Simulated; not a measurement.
# TaC (Fm-3m) under uniaxial strain along [001], part 2 of 2

Wanted: the shifts of the zone-centre modes of TaC (Fm-3m) with strain.

DFT LDA, scalar-relativistic, plane waves, PAW; PAW set soft_1.

So far. Step 3 (Tight relaxation): The forces vanish by symmetry and the pressure is 0.000 GPa, within the tolerances set. The cell now holds 10.75 Å³/atom.

The database entry behind the starting cell differs from later determinations by our own check (0.1 to 0.3 % short, probably kX units), so it need not match the best structure at ambient conditions.

## (4) Zone-centre response at rest

The force constants come from the linear response of the density to a displacement.

The modes at rest are the reference of the series.

input.yaml reads:

```yaml
crystal:
  lattice:
    - [0.0, 2.2068843815, 2.2068843815]
    - [2.2068843815, 0.0, 2.2068843815]
    - [2.2068843815, 2.2068843815, 0.0]
  atoms:
    - { symbol: C, position: [0.5, 0.5, 0.5] }
    - { symbol: Ta, position: [0.0, 0.0, 0.0] }
kpoints:
  mp_grid: { grid: [16, 16, 16] }
hamiltonian:
  xc: lda
  pseudopotentials: { kind: paw, paw: { folder: soft_1 }, xc_functional: pbe }
scf:
  occupations: { method: methfessel_paxton, width: 0.2 }
output:
  eigenvalues: true
phonons:
  method: dfpt
```

Command:

```
$ dft run input.yaml --threads 4 --pin off --max-ram 10240MiB --backend cpu --events-out ev --progress --plain --runs-dir out
```

Numbers of over 12 decimals in the logs are rounded to 6 here.

What it wrote:

```text
[...]
Crystal: 2 atoms, lattice volume = 21.497 Å³
Basis set: ecut = 420 eV, 411 PW (Γ), exchange–correlation on 48×48×48 points (8 copies of the dense FFT grid, shifted against one another)
Bands: 13, of which v1, the nominal top of the filled ones, is band 9 counted from 1 (8 counted from 0)
Symmetry: 48 space group operations
k-points: 349 of 4096 (irreducible under 8 space group operations, time reversal used)
[...]
SCF iter   1: F=—  HF=-9928.647240 eV  |F-HF|=—  |Δ(HF+E_count)|=         —  Δρ=1.09e-1  dr2=3.53e0  ethr=3.10e-3  ⟨swp⟩=5.0  Hψ=49107  notcnv=0
automatic band count: the SCF goes on with 17 bands, as 13 were too few: they end inside the smearing window of the response
[...]
SCF iter   2: F=—  HF=-9928.248220 eV  |F-HF|=—  |Δ(HF+E_count)|=   3.99e-1  S|Δr|=    0.00e0  Δρ=8.08e-2  dr2=1.96e0  ethr=3.10e-3  ⟨swp⟩=1.7  Hψ=9129  notcnv=0  defer=309
[...]
SCF iter   8: F=-9927.733796 eV  HF=-9927.733796 eV  |F-HF|=1.82e-12  |Δ(HF+E_count)|=  4.37e-11  S|Δr|=    0.00e0  Δρ=1.85e-7  dr2=4.72e-12  ethr=1.00e-12  ⟨swp⟩=9.3  Hψ=31698  notcnv=0
SCF 1 converged in 8 iterations: F = -9927.733796 eV  dr2 = 4.72e-12
[...]
DFPT response loops at Γ: preconditioner auto → Kerker (q_TF=auto, 2.624 Å⁻¹) (partly filled bands, converged f_vac=0.000); β = 1.00, the filter's whole step (`scf.mixing.beta` (0.50) is not read by the response loops under this deck's `scf.mixing.preconditioner`; to damp them name `kerker` or `kerker_dos`, under which they read `scf.mixing.beta`, and type it under 1.00, their step now; both keys bind the ground state too); Broyden in place of MSR1
SCF converged after 8 iterations
[...]
Free energy (F): -9927.733796 eV
[...]
Internal energy: -9927.736556 eV  (E = F + TS)
E sigma→0 (E₀):  -9927.734486 eV
Entropy (-TS):   0.002760 eV (1.380 meV/atom)
Fermi energy:    20.123755 eV
[...]
--- Band table (eV; the first three rows and the last of 349) ---
  k-point 0: bands = [... 5 lower, 18.7531, 18.7531, 18.7531, 19.6849, 19.6849, 19.6849, 20.8355, 20.8355, ... 4 higher]
  k-point 1: bands = [... 5 lower, 18.1634, 18.5144, 18.5144, 19.2853, 19.2853, 20.0473, 21.6999, 21.6999, ... 4 higher]
  k-point 2: bands = [... 5 lower, 17.1363, 17.6392, 17.6392, 19.4451, 19.4451, 20.4795, 23.0826, 23.0826, ... 4 higher]
  k-point 348: bands = [... 5 lower, 14.7728, 15.1528, 15.1528, 21.8173, 21.8173, 24.4136, 25.3304, 26.9110, ... 4 higher]
--- Phonons (Γ-DFPT): 2 representative perturbations + reference, on 349 of 4096 k-points (Σ response iterations 6) ---
  k mesh reduced under 8 symmetry operations, with k and −k counted as one. Each operation leaves every solved perturbation unchanged. A smaller set is not used because it would not reduce the number of displacements times k-points to solve
  ASR residual: 1.342e-4 → 0.000e0 eV/Å²; symmetrization residual: 7.181e-7 eV/Å²
  ASR residual per site (eV/Å²): 1.34e-4 6.21e-5
  Γ frequencies (cm⁻¹): 0.00 0.00 0.00 574.30 574.30 574.30
  non-analytic LO–TO correction: not included (Born effective charges unavailable; polar crystals: no LO–TO splitting at Γ)
```

Elapsed: 8.4 s, on 4 threads of Arm Neoverse V1, shared host; peak memory 0.62 GiB; 31 s of CPU time.

The column dr2 measures how far the density is from self-consistency, as an energy; F and HF (Harris–Foulkes) agree once it is small.

This step gave:

```yaml
sum_rule_residual_before_enforcement: 1.34e-4 eV/Å²
point_group: m-3m
highest_optical_mode_at_the_zone_centre_no_lo_to_term: 574.3 cm⁻¹
lowest_optical_zone_centre_mode: 574.3 cm⁻¹
```

Patterns of degenerate modes are one choice out of their space. Modes at Γ, with each element's share of the kinetic energy:

```tsv
mode	frequency (cm⁻¹)	symmetry	C %	Ta %
1	0.0	acoustic	6	94
2	0.0	acoustic	6	94
3	0.0	acoustic	6	94
4	574.3	T1u	94	6
5	574.3	T1u	94	6
6	574.3	T1u	94	6
```

Displacements in mode 5 (574.3 cm⁻¹), the largest set to 1:
```
C1   0.00  1.00 -0.01
Ta2  0.00 -0.07  0.00
```

Before it was imposed, the acoustic sum rule was missed by 1.3e-4 eV/Å². Small misses are needed for a sound result but don't prove that mesh and cutoff are converged. The lowest optical mode is real, 574 cm⁻¹.

## (5) A member of the series: uniaxial strain of +4 % along [001]

The cell takes a uniaxial strain of +4 % along [001]. The strained length and the angles are held, while the rest of the cell and the atoms relax.

input.yaml, the sections that differ from step 4:

```yaml
crystal:
  lattice:
    - [0.0, 2.1991869086, 2.2951597567]
    - [2.1991869086, 0.0, 2.2951597567]
    - [2.1991869086, 2.1991869086, 0.0]
  atoms:
    - { symbol: C, position: [0.5, 0.5, 0.5] }
    - { symbol: Ta, position: [0.0, 0.0, 0.0] }
  conventional_axes: [[-1, 1, 1], [1, -1, 1], [1, 1, -1]]
output:
  forces: true
  stress: true
  eigenvalues: true
relax:
  adjacent_minimum: "off"
  f_tol: 0.001
  max_steps: 60
  cell: { stress_tol: 0.01, fix: [c, angles] }
# kpoints, hamiltonian, scf: as in step 4
# phonons: removed
```

What it wrote:

```text
[...]
Crystal: 2 atoms, lattice volume = 22.201 Å³
Basis set: ecut = 420 eV, 427 PW (Γ)
Bands: 13, of which v1, the nominal top of the filled ones, is band 9 counted from 1 (8 counted from 0)
Symmetry: 16 space group operations
[...]
k-points: 349 of 4096
[...]
k-point 348: bands = [... 5 lower, 14.6715, 15.0284, 18.0031, 18.0031, 22.1030, 23.5463, 23.5463, 25.9429]
--- Relaxed structure (3 steps of the walk, 3 accepted, 1 SCFs on fresh bases) ---
[...]
cell:  # Å, volume = 22.1384 Å³
    - [0.0, 2.196096, 2.2951597567]
    - [2.196096, 0, 2.2951597567]
    - [2.196096, 2.196096, 0]
  atoms:
    - { symbol: C, position: [0.5, 0.5, 0.5] }
    - { symbol: Ta, position: [0, 0, 0] }
[key lines of the parts left out:]
SCF converged after 4 iterations
Free energy (F): -9927.657880 eV
Fermi energy:    19.512409 eV
P = ⅓ Tr σ = -8.5514 GPa (-85.514 kbar)
```

The job ended after 6.2 s (4 threads; peak memory 0.43 GiB; 23 s of CPU time).

Step by step:

```tsv
step	energy less that of the first step (eV)	largest force component (eV/Å)	pressure (GPa)	volume (Å³)
1	0.0000	0.0000	-9.53	22.20
2	-0.0003	0.0000	-8.19	22.12
3	-0.0003	0.0000	-8.55	22.14
4*	-0.0003	0.0000	-8.55	22.14
```

Relaxation steps marked * repeat the geometry before them on a plane-wave basis chosen anew for their cell, so energy and pressure can jump there.

Forces are held to the 16 operations that the run works with; a distortion that breaks them can't arise in this run.

```tsv
conventional cell, symmetrised	before	after	change
a (Å)	3.110	3.106	-0.1 %
b (Å)	3.110	3.106	-0.1 %
c (Å)	4.590	4.590	-0.0 %
volume (Å³/atom)	11.10	11.07	-0.3 %
```

The relaxed structure:

```
C Ta
1.0
     0.00000    2.19610    2.29516
     2.19610    0.00000    2.29516
     2.19610    2.19610    0.00000
C Ta
1 1
Direct
  0.50000 0.50000 0.50000
  0.00000 0.00000 0.00000
```

This step gave:

- pressure: -8.551 GPa
- volume per atom: 11.07 Å³

The forces vanish by symmetry.

## (6) Zone-centre modes of the member: uniaxial strain of +4 % along [001]

The zone-centre modes follow for uniaxial strain of +4 % along [001].

input.yaml, the sections that differ from step 5:

```yaml
crystal:
  lattice:
    - [0.0, 2.1960963553, 2.2951597567]
    - [2.1960963553, 0.0, 2.2951597567]
    - [2.1960963553, 2.1960963553, 0.0]
  atoms:
    - { symbol: C, position: [0.5, 0.5, 0.5] }
    - { symbol: Ta, position: [0.0, 0.0, 0.0] }
output:
  eigenvalues: true
phonons:
  method: dfpt
# kpoints, hamiltonian, scf: as in step 5
# relax: removed
```

What it wrote:

```text
zone centre: on kpoints.mp_grid the ground state, and the responses unless they are solved on pairs of k-points, stand on 621 of the mesh's 4096 k-points, reduced under 8 symmetry operations, with k and −k counted as one. Each operation leaves every solved displacement unchanged or reverses it
[...]
Crystal: 2 atoms, lattice volume = 22.138 Å³
Basis set: ecut = 420 eV, 427 PW (Γ), exchange–correlation on 48×48×48 points (8 copies of the dense FFT grid, shifted against one another)
Bands: 13, of which v1, the nominal top of the filled ones, is band 9 counted from 1 (8 counted from 0)
Symmetry: 16 space group operations
k-points: 621 of 4096 (irreducible under 8 space group operations)
[...]
SCF iter   1: F=—  HF=-9928.564444 eV  |F-HF|=—  |Δ(HF+E_count)|=         —  Δρ=1.06e-1  dr2=3.52e0  ethr=3.10e-3  ⟨swp⟩=5.0  Hψ=39859  notcnv=0
[...]
SCF iter   8: F=-9927.657880 eV  HF=-9927.657880 eV  |F-HF|=3.64e-12  |Δ(HF+E_count)|=  3.46e-11  S|Δr|=    0.00e0  Δρ=1.06e-7  dr2=1.15e-12  ethr=1.00e-12  ⟨swp⟩=10.1  Hψ=48342  notcnv=0
SCF 1 converged in 8 iterations: F = -9927.657880 eV  dr2 = 1.15e-12
[...]
SCF converged after 8 iterations
[...]
Free energy (F): -9927.657880 eV
[...]
Internal energy: -9927.656755 eV  (E = F + TS)
E sigma→0 (E₀):  -9927.657598 eV
Entropy (-TS):   -0.001125 eV (-0.563 meV/atom)
Fermi energy:    19.512409 eV
[...]
--- Band table (eV; the first three rows and the last of 621) ---
  k-point 0: bands = [... 5 lower, 17.8326, 18.3529, 18.3529, 18.9125, 19.1404, 19.1404, 19.7625, 20.4546, ... 4 higher]
  k-point 1: bands = [... 5 lower, 17.5129, 17.7828, 18.1096, 18.6167, 18.7690, 19.4304, 20.6482, 21.2843, ... 4 higher]
  k-point 2: bands = [... 5 lower, 16.5577, 16.9195, 17.2086, 18.7652, 18.9345, 19.8374, 21.9595, 22.6541, ... 4 higher]
  k-point 620: bands = [... 5 lower, 14.6715, 15.0284, 18.0031, 18.0031, 22.1030, 23.5463, 23.5463, 25.9429, ... 4 higher]
[...]
ASR residual: 3.886e-5 → 0.000e0 eV/Å²; symmetrization residual: 5.720e-7 eV/Å²
  ASR residual per site (eV/Å²): 3.89e-5 6.34e-6
  Γ frequencies (cm⁻¹): 0.00 0.00 0.00 430.47 589.82 589.82
[...]
```

It took 21 s on 4 threads; peak memory 0.85 GiB.

This step gave:

```
sum-rule residual before enforcement                    : 3.89e-5 eV/Å²
point group                                             : 4/mmm
highest optical mode at the zone centre (no LO-TO term) : 589.8 cm⁻¹
lowest optical zone-centre mode                         : 430.5 cm⁻¹
```

Patterns of degenerate modes are one choice out of their space. The modes at Γ (shares of kinetic energy by element, %):

```tsv
mode	frequency (cm⁻¹)	symmetry	C %	Ta %
1	0.0	acoustic	6	94
2	0.0	acoustic	6	94
3	0.0	acoustic	6	94
4	430.5	A2u	94	6
5	589.8	Eu	94	6
6	589.8	Eu	94	6
```

Displacements in mode 4 (430.5 cm⁻¹), the largest set to 1:
```
C1   0.00  0.00  1.00
Ta2  0.00  0.00 -0.07
```

Displacements in mode 6 (589.8 cm⁻¹), the largest set to 1:
```
C1   0.00  1.00  0.00
Ta2  0.00 -0.07  0.00
```

The lowest optical mode is real, 430 cm⁻¹, and the highest lies at 589.8 cm⁻¹.

For the highest optical mode at the zone centre (no LO-TO term), step 4 gave 574 cm⁻¹; this run, with strain 4 %, gives 590 cm⁻¹ (+3 %).

## (7) Relaxation of a member: uniaxial strain of -4 % along [001]

The cell takes a uniaxial strain of -4 % along [001]. The strained length and the angles are held, while the rest of the cell and the atoms relax.

input.yaml, the sections that differ from step 6:

```yaml
crystal:
  lattice:
    - [0.0, 2.2155620964, 2.1186090063]
    - [2.2155620964, 0.0, 2.1186090063]
    - [2.2155620964, 2.2155620964, 0.0]
  atoms:
    - { symbol: C, position: [0.5, 0.5, 0.5] }
    - { symbol: Ta, position: [0.0, 0.0, 0.0] }
  conventional_axes: [[-1, 1, 1], [1, -1, 1], [1, 1, -1]]
output:
  forces: true
  stress: true
  eigenvalues: true
relax:
  adjacent_minimum: "off"
  f_tol: 0.001
  max_steps: 60
  cell: { stress_tol: 0.01, fix: [c, angles] }
# kpoints, hamiltonian, scf: as in step 6
# phonons: removed
```

What it wrote:

```text
[...]
Crystal: 2 atoms, lattice volume = 20.799 Å³
Basis set: ecut = 420 eV, 395 PW (Γ)
Bands: 13, of which v1, the nominal top of the filled ones, is band 9 counted from 1 (8 counted from 0)
Symmetry: 16 space group operations
[...]
k-points: 349 of 4096
[...]
k-point 348: bands = [... 5 lower, 15.8662, 16.7261, 18.8746, 18.8746, 23.7003, 25.2373, 25.2373, 28.6397]
--- Relaxed structure (3 steps of the walk, 3 accepted, 1 SCFs on fresh bases) ---
[...]
cell:  # Å, volume = 20.8781 Å³
    - [0, 2.219756, 2.1186090063]
    - [2.219756, 0, 2.1186090063]
    - [2.219756, 2.219756, 0]
  atoms:
    - { symbol: C, position: [0.5, 0.5, 0.500000] }
    - { symbol: Ta, position: [0, 0, 0] }
[key lines of the parts left out:]
SCF converged after 4 iterations
Free energy (F): -9927.632553 eV
Fermi energy:    20.839357 eV
P = ⅓ Tr σ = 12.9692 GPa (129.692 kbar)
```

It took 5.8 s on 4 threads; peak memory 0.42 GiB.

Step by step:

```tsv
step	energy less that of the first step (eV)	largest force component (eV/Å)	pressure (GPa)	volume (Å³)
1	0.0000	0.0000	14.38	20.80
2	-0.0002	0.0000	12.55	20.90
3	-0.0003	0.0000	12.96	20.88
4*	-0.0004	0.0000	12.97	20.88
```

Relaxation steps marked * repeat the geometry before them on a plane-wave basis chosen anew for their cell, so energy and pressure can jump there.

Forces are held to the 16 operations that the run works with; a distortion that breaks them can't arise in this run.

```tsv
conventional cell, symmetrised	before	after	change
a (Å)	3.133	3.139	+0.2 %
b (Å)	3.133	3.139	+0.2 %
c (Å)	4.237	4.237	+0.0 %
volume (Å³/atom)	10.40	10.44	+0.4 %
```

The relaxed structure:

```
C Ta
1.0
     0.00000    2.21976    2.11861
     2.21976    0.00000    2.11861
     2.21976    2.21976    0.00000
C Ta
1 1
Direct
  0.50000 0.50000 0.50000
  0.00000 0.00000 0.00000
```

This step gave:

* pressure: 12.97 GPa
* volume per atom: 10.44 Å³

The forces vanish by symmetry.

## (8) Modes of this member: uniaxial strain of -4 % along [001]

The zone-centre modes follow for uniaxial strain of -4 % along [001].

input.yaml, the sections that differ from step 7:

```yaml
crystal:
  lattice:
    - [0.0, 2.2197562187, 2.1186090063]
    - [2.2197562187, 0.0, 2.1186090063]
    - [2.2197562187, 2.2197562187, 0.0]
  atoms:
    - { symbol: C, position: [0.5, 0.5, 0.5] }
    - { symbol: Ta, position: [0.0, 0.0, 0.0] }
output:
  eigenvalues: true
phonons:
  method: dfpt
# kpoints, hamiltonian, scf: as in step 7
# relax: removed
```

What it wrote:

```text
[...]
Crystal: 2 atoms, lattice volume = 20.878 Å³
Basis set: ecut = 420 eV, 395 PW (Γ), exchange–correlation on 48×48×48 points (8 copies of the dense FFT grid, shifted against one another)
Bands: 13, of which v1, the nominal top of the filled ones, is band 9 counted from 1 (8 counted from 0)
Symmetry: 16 space group operations
k-points: 621 of 4096 (irreducible under 8 space group operations)
[...]
k-point 2: bands = [... 5 lower, 17.6765, 18.0352, 18.3718, 19.9844, 20.1873, 21.1552, 23.4865, 24.0489, ... 4 higher]
  k-point 620: bands = [... 5 lower, 15.8662, 16.7261, 18.8746, 18.8746, 23.7003, 25.2373, 25.2373, 28.6397, ... 4 higher]
[...]
ASR residual: 3.392e-5 → 0.000e0 eV/Å²; symmetrization residual: 8.582e-7 eV/Å²
  ASR residual per site (eV/Å²): 3.39e-5 2.63e-5
  Γ frequencies (cm⁻¹): 0.00 0.00 0.00 538.75 538.75 720.22
[...]
[key lines of the parts left out:]
SCF converged after 8 iterations
Free energy (F): -9927.632553 eV
Fermi energy:    20.839357 eV
```

Elapsed: 20 s, on 4 threads; peak memory 0.84 GiB.

Numbers from this step:

| Item | Value |
| --- | --- |
| sum-rule residual before enforcement | 3.39e-5 eV/Å² |
| highest optical mode at the zone centre (no LO-TO term) | 720.2 cm⁻¹ |
| lowest optical zone-centre mode | 538.8 cm⁻¹ |

Patterns of degenerate modes are one choice out of their space. Modes at Γ, with each element's share of the kinetic energy:

```tsv
mode	frequency (cm⁻¹)	symmetry	C %	Ta %
1	0.0	acoustic	6	94
2	0.0	acoustic	6	94
3	0.0	acoustic	6	94
4	538.8	Eu	94	6
5	538.8	Eu	94	6
6	720.2	A2u	94	6
```

The lowest optical mode is real, 539 cm⁻¹, and the highest lies at 720.2 cm⁻¹.

Between step 4 and this run (strain -4 %) the value for the highest optical mode at the zone centre (no LO-TO term) moves from 574 cm⁻¹ to 720 cm⁻¹ (+25 %).

## (9) The series together

The members are set side by side, also those not shown above.

Stress is positive in compression; energies are extrapolated to zero smearing, and E0 is that at rest; the edges not held and the atoms are relaxed in each cell; all runs use 16×16×16 k points and Methfessel-Paxton smearing of 0.2 eV. State of the crystal along the series:

```tsv
strain (%)	stress along the axis (GPa)	free strain along [100] (%)	free strain along [010] (%)	E - E0 (meV/atom)
-4	38.9	0.5833	0.5833	51.07
-3	28.47	0.3932	0.3932	28.13
-2	18.39	0.2398	0.2398	12.14
-1	8.793	0.1145	0.1145	2.934
0	1.17e-4	0	0	0
1	-7.987	-0.108	-0.108	2.74
2	-14.99	-0.2204	-0.2204	10.61
3	-20.81	-0.3488	-0.3488	22.82
4	-25.64	-0.4888	-0.4888	38.44
```

Optical modes are counted from below at rest and tracked from member to member by their patterns, and modes that stay within 0.3 cm⁻¹ of each other stand once; labels, where given, are those at rest; the edges not held and the atoms are relaxed in each cell; all runs use 16×16×16 k points and Methfessel-Paxton smearing of 0.2 eV. Optical modes along the series:

```tsv
strain (%)	optical mode 1 T1u, singlet (cm⁻¹)	optical mode 2 T1u, doublet (cm⁻¹)
-4	720.2	538.8
-3	684.2	549.7
-2	648.1	559.4
-1	611.4	567.6
0	574.3	574.3
1	536.1	579.6
2	498.4	583.9
3	463.4	587.2
4	430.5	589.8
```

Value and slope at zero strain of a cubic (a lower polynomial where under five rows exist) through the rows within 2 % of rest. Slopes at rest:

```tsv
mode	frequency (cm⁻¹)	shift per percent of strain (cm⁻¹)	shift per GPa of compressive stress (cm⁻¹)
optical mode 1 T1u, singlet	574.1	-37.77	4.49
optical mode 2 T1u, doublet	574.3	5.95	-0.71
```

## (10) Summary of results

| Property | Result |
| --- | --- |
| members | 9 |
| highest optical mode at the zone centre (no LO-TO term), at rest | 574.3 cm⁻¹ |
| Young’s modulus along [001] | 841 GPa |
| optical mode 1 T1u, singlet, shift per percent | -37.77 cm⁻¹ |
| optical mode 2 T1u, doublet, shift per percent | 5.95 cm⁻¹ |

In words: The stress changes by 8.41 GPa for each percent, a Young’s modulus of 841 GPa along [001]. For each percent the free edge responds with -0.11 %. The strain lowers the symmetry: the level at 574.3 cm⁻¹ splits, into 720.2 and 538.8 cm⁻¹ at -4 %. Within 2 % of rest optical mode 2 T1u, doublet bends away from a straight line, so a single slope holds only near rest. The fastest shift in the table of slopes is -37.8 cm⁻¹ for each percent (optical mode 1 T1u, singlet), or 4.5 cm⁻¹ for each GPa of compressive stress. For small strain, the measured shift of a line that Raman or infrared light can see, divided by its slope, estimates the stress, if the state of stress is of this kind. These are harmonic frequencies at zero temperature: anharmonic shifts, linewidths and thermal expansion are left out. Spin-orbit coupling is left out, which can matter for the heavy elements here. With no gap, or one that is small against the smearing, the frequencies hang on the k mesh and the smearing, most of all near Kohn anomalies. The runs are without spin polarisation, although the cell has an odd electron count. The PAW files were made for PBE; the program adapts parts of them to the functional of the run, but their partial waves stay those of PBE, an approximation that was not tested in this session. Only the zone centre was solved, so an instability at another wavevector cannot show here.

[Logs are printed without paths, hosts, clocks, repeated set-up lines and the standing remarks that a program may print on its own settings, such as how far it seeks lower states.]

[Hosts, paths, dates, database ids (printed as entryN), source tags and the programs' standing remarks are cut or masked in the printed files.]
